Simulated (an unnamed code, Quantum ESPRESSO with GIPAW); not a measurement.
# Li3PO4 (Lithiophosphate): from the crystal structure to its NMR spectrum, part 2 of 2

What would the 31P NMR spectrum of Li3PO4 (Lithiophosphate) look like, and which site gives which line?

Solid-state NMR of this phase has given these values. 31P isotropic shift 10.8 ppm, in “Formation of Geopolymers Using Sodium Silicate Solution and Aluminum Orthophosphate” (2020; PMC7560488), quoting earlier work. Shifts are on the scales named with the reference lines below.

Quantum ESPRESSO with GIPAW; PBEsol.

So far. Step 3 (GIPAW: job nmr): In this run the largest span is that of O(3) (site symmetry 1), with principal values 126.4, 127.8 and 205.2 ppm. On O(2) the most shielded direction lies along its short bond to P: a field along the bond can't mix the bonding orbital with those across it, so the paramagnetic term is smallest there. On O(3) the most shielded direction lies along its short bond to P: a field along the bond can't mix the bonding orbital with those across it, so the paramagnetic term is smallest there.

## (4) Quadrupolar couplings

Level of this step: DFT, PBEsol, plane-wave PAW, default files, scalar-relativistic, field gradients (unnamed code).

7Li and 17O have a quadrupole moment, which couples to the field gradient and broadens the lines. The gradient is a property of the ground-state density and needs no response; it is taken from a second code that counts the whole PAW charge. C_Q = eQV_zz/h, with Q = -0.0401 barn for 7Li, -0.02558 barn for 17O.

This step: DFT, PBEsol, plane-wave PAW, default files (PAW set soft_2), scalar-relativistic, field gradients (unnamed code), on the same atoms.

Input file input.yaml:

```yaml
crystal:
  lattice:
    - [6.115, 0.0, 0.0]
    - [0.0, 5.2394, 0.0]
    - [0.0, 0.0, 4.8554]
  atoms:
    - { symbol: P, position: [0.5, 0.1746047843, 0.4987505092] }
    - { symbol: P, position: [0.0, 0.8253952157, -0.0012494908] }
    - { symbol: O, position: [0.0, 0.8197589362, 0.3191806524] }
    - { symbol: O, position: [0.5, 0.1802410638, 0.8191806524] }
    - { symbol: O, position: [0.5, 0.8926841954, 0.3968592763] }
    - { symbol: O, position: [0.0, 0.1073158046, 0.8968592763] }
    - { symbol: O, position: [0.708912827, 0.3138384719, 0.3922345823] }
    - { symbol: O, position: [0.791087173, 0.6861615281, 0.8922345823] }
    - { symbol: O, position: [0.291087173, 0.3138384719, 0.3922345823] }
    - { symbol: O, position: [0.208912827, 0.6861615281, 0.8922345823] }
    - { symbol: Li, position: [0.0, 0.156783557, 0.4901505069] }
    - { symbol: Li, position: [0.5, 0.843216443, 0.9901505069] }
    - { symbol: Li, position: [0.7470406638, 0.6730020862, 0.4908449453] }
    - { symbol: Li, position: [0.7529593362, 0.3269979138, 0.9908449453] }
    - { symbol: Li, position: [0.2529593362, 0.6730020862, 0.4908449453] }
    - { symbol: Li, position: [0.2470406638, 0.3269979138, 0.9908449453] }
kpoints:
  mp_grid: { grid: [3, 3, 4] }
scf:
  occupations: { method: fixed }
hamiltonian:
  xc: pbesol
  pseudopotentials: { kind: paw, frozen_core: stored }
output:
  forces: false
  stress: false
  efg: { quadrupole_moments_barn: { O: -0.02558, Li: -0.0401 } }
```

Run with:

```console
> dft run input.yaml --threads 4 --pin off --max-ram 16384MiB --backend cpu --events-out ev --progress --plain --runs-dir out
```

Output:

```text
[... set-up, SCF cycles and energies left out ...]
--- PAW observables at the nuclei: V_zz in 10²¹ V/m², potentials from the cell's mean, atoms counted from 1 ---
  atom   1  P  V_zz =    +0.099165   η = 0.4095   by run symmetry: allowed
  atom   2  P  V_zz =    +0.099165   η = 0.4095   by run symmetry: allowed
  atom   3  O  V_zz =    +8.857021   η = 0.0851   by run symmetry: allowed   C_q = -5.4783 MHz
  atom   4  O  V_zz =    +8.857021   η = 0.0851   by run symmetry: allowed   C_q = -5.4783 MHz
  atom   5  O  V_zz =    +8.884741   η = 0.1204   by run symmetry: allowed   C_q = -5.4954 MHz
  atom   6  O  V_zz =    +8.884741   η = 0.1204   by run symmetry: allowed   C_q = -5.4954 MHz
  atom   7  O  V_zz =    +8.817316   η = 0.0180   by run symmetry: allowed   C_q = -5.4537 MHz
  atom   8  O  V_zz =    +8.817316   η = 0.0180   by run symmetry: allowed   C_q = -5.4537 MHz
  atom   9  O  V_zz =    +8.817316   η = 0.0180   by run symmetry: allowed   C_q = -5.4537 MHz
  atom  10  O  V_zz =    +8.817316   η = 0.0180   by run symmetry: allowed   C_q = -5.4537 MHz
  atom  11  Li V_zz =    +0.089591   η = 0.6711   by run symmetry: allowed   C_q = -0.0869 MHz
  atom  12  Li V_zz =    +0.089591   η = 0.6711   by run symmetry: allowed   C_q = -0.0869 MHz
  atom  13  Li V_zz =    -0.050434   η = 0.2913   by run symmetry: allowed   C_q = +0.0489 MHz
  atom  14  Li V_zz =    -0.050434   η = 0.2913   by run symmetry: allowed   C_q = +0.0489 MHz
  atom  15  Li V_zz =    -0.050434   η = 0.2913   by run symmetry: allowed   C_q = +0.0489 MHz
  atom  16  Li V_zz =    -0.050434   η = 0.2913   by run symmetry: allowed   C_q = +0.0489 MHz
[the lines on potentials at the nuclei are left out]
```

Wall time 4 s (4 threads of Arm Neoverse N1, shared host); peak memory 0.45 GiB; 15 s of CPU time.

Among nuclei of half-integer spin the second-order effect is largest for 17O on O(2) (spin 5/2, C_Q -5.50 MHz): at 9.4 T it moves the centre of gravity of the MAS line by -62 ppm from δ_iso, and by a quarter of that at twice the field, by δ_Q = −(3/40)(C_Q/ν0)²(1 + η²/3)[I(I+1) − 3/4]/[I²(2I−1)²] × 10⁶ ppm with ν0 = 54.3 MHz.

## (5) NMR parameters by site

A shielding is counted from the bare nucleus and a shift from a reference compound, with the opposite sign. A fitted line does better than one reference, as its slope takes up part of the functional's error. For ¹H and ⁷Li, with little paramagnetic shielding, slope and scatter come mostly from geometry, vibration and the shape term.

Shifts follow from reference lines fitted to measured solids with this functional and these files. 31P: δ = (270.7 − σ) / 1.137, zero at H3PO4 85%, fitted to 8 measured values, from AlPO4, BPO4, CaP2H6O9, CsH2PO4, GaPO4, Na2PHO4 and NH4H2PO4, with a scatter of 1.1 ppm r.m.s. (this compound left out), on σ without the shape term; 7Li: δ = (87.45 − σ), zero at aqueous Li+, fitted to 8 measured values, from Li2CO3, Li2O, Li2S, Li2Si2O5, LiBr, LiCl, LiF and LiPF6, with a scatter of 0.96 ppm r.m.s., with σ taken with the shape term of a sphere (7.8 ppm here). Kinds of site that fitted badly were split off after the misses were seen, so the scatter is that of the points kept.

Covalently bonded atoms count as neighbours within 1.18 times the sum of their radii. Otherwise a cation's neighbours lie within 1.2 times its shortest bond (1.3 for large cations, each anion's radius taken off where they differ), and an anion's are the cations that count it.

| site | atom no. | atoms in cell | surroundings | bonds (Å) | δ_iso (ppm) | C_Q (MHz) | η_Q |
| --- | --- | --- | --- | --- | --- | --- | --- |
| P | 1 | 2 | PO4, Q0 | 1.558 | 12.0 | - | - |
| O(1) | 3 | 2 | non-bridging on P; 4 neighbours | 1.56 to 1.95 | - | -5.48 | 0.09 |
| O(2) | 5 | 2 | non-bridging on P; 4 neighbours | 1.56 to 1.99 | - | -5.50 | 0.12 |
| O(3) | 7 | 4 | non-bridging on P; 4 neighbours | 1.56 to 2.02 | - | -5.45 | 0.02 |
| Li(1) | 11 | 2 | LiO4 | 1.95 to 2.02 | -0.49 | -0.087 | 0.67 |
| Li(2) | 13 | 4 | LiO4 | 1.92 to 1.97 | -0.05 | 0.049 | 0.29 |

The 3 O sites spread over 3.7 ppm in shielding, from O(3) (least shielded) to O(1). The 2 Li sites spread over 0.44 ppm in shielding, from Li(2) (least shielded) to Li(1).

Simulated spectrum, 31P MAS at 10 kHz, 20 T (345.0 MHz), lines broadened by 1.2 ppm; rigid lattice, with dipolar and J couplings left out: a single narrow line at 12.0 ppm.

Simulated spectrum, 7Li fast MAS, 9.4 T (155.6 MHz), central transition to second order, lines broadened by 0.5 ppm; rigid lattice, with dipolar and J couplings and satellite transitions left out: a single narrow line at -0.08 ppm.

Simulated spectrum: 17O fast MAS, 23.5 T (135.7 MHz), central transition to second order, lines broadened by 1.5 ppm; the axis counts ppm from the isotropic position of O(1), as −Δσ; rigid lattice, with dipolar and J couplings and satellite transitions left out.

offset (ppm), intensity and a bar:
```
      7.4       0.00 
      6.2       0.00 
      5.0       0.01 
      3.8       0.01 
      2.6       0.02 #
      1.4       0.10 ###
      0.2       0.66 ####################
     -0.3       0.78 #######################
     -0.9       0.71 #####################
     -2.1       0.72 ######################
     -3.3       0.96 #############################
     -3.8       1.00 ##############################
     -4.4       0.95 #############################
     -5.6       0.79 ########################
     -6.8       0.72 ######################
     -8.0       0.71 #####################
     -9.1       0.74 ######################
    -10.3       0.88 ##########################
    -11.0       0.95 #############################
    -11.5       0.84 #########################
    -12.7       0.55 ################
    -13.9       0.57 #################
    -15.1       0.45 ##############
    -16.2       0.20 ######
    -17.4       0.12 ####
    -18.6       0.11 ###
    -19.8       0.09 ###
    -20.9       0.06 ##
    -22.1       0.05 #
    -23.3       0.04 #
    -24.4       0.01 
    -25.6       0.00 
    -26.8       0.00 
    -27.9       0.00 
    -29.2       0.00 
    -30.4       0.00 
    -31.5       0.00
```

Most prominent maxima (ppm: height): -0.3: 0.78, -3.8: 1.00, -11.0: 0.95.

## (6) Against experiment

| quantity | site | measured | calculated | difference |
| --- | --- | --- | --- | --- |
| 31P isotropic shift (ppm) | P | 10.8 | 12.0 | +1.2 |

## (7) Results

```yaml
31p_shift: 12.0 ppm
7li_shift: -0.05, -0.49 ppm
7li_size_of_c_q: 0.049, 0.087 MHz
17o_shielding_without_shape_term: 153.1, 155.7, 156.9 ppm
17o_size_of_c_q: 5.45, 5.50, 5.48 MHz
```

In words: 31P has one site (PO4, Q0), with isotropic shift 12.0 ppm. 7Li has 2 sites, in the ratio 2:1: Li(2) (LiO4) at a shift of -0.05 and Li(1) (LiO4) at a shift of -0.49 ppm. The closest two lie 0.44 ppm apart, less than the scatter of the reference line; errors within one crystal cancel in part, but their order is not certain. Verdict on the shifts: 31P good, missed by 1.2 ppm at most, 1.1 times the scatter of its line. No sound run at another cutoff or mesh is at hand, so convergence rests on the f-sum rule and on experience with these files. In PBE checks against another PAW code, field gradients made this way came out (cores as stored) 4 to 9 % larger on O (three silicas and corundum) and 6 % smaller on Al (corundum alone). This build of gipaw.x prints that it is not audited and that its numbers are no references by themselves. It also reports spline_ps as false although the input sets it; why was not traced. The field gradients use PAW files made for PBE.

[Banner, clock, file and message-heading lines were taken out of the pw.x and gipaw.x logs.]

[Logs are printed without paths, hosts, clocks, repeated set-up lines and the standing remarks that a program may print on its own settings, such as how far it seeks lower states.]

[Hosts, paths, dates, database ids (printed as entryN), source tags and the programs' standing remarks are cut or masked in the printed files.]

[Where no reference line passes its bar on scatter, no shift is given, so a measured shift of this compound may stand uncompared.]

[This study's Quantum ESPRESSO runs used a patched development version (8.0dev).]
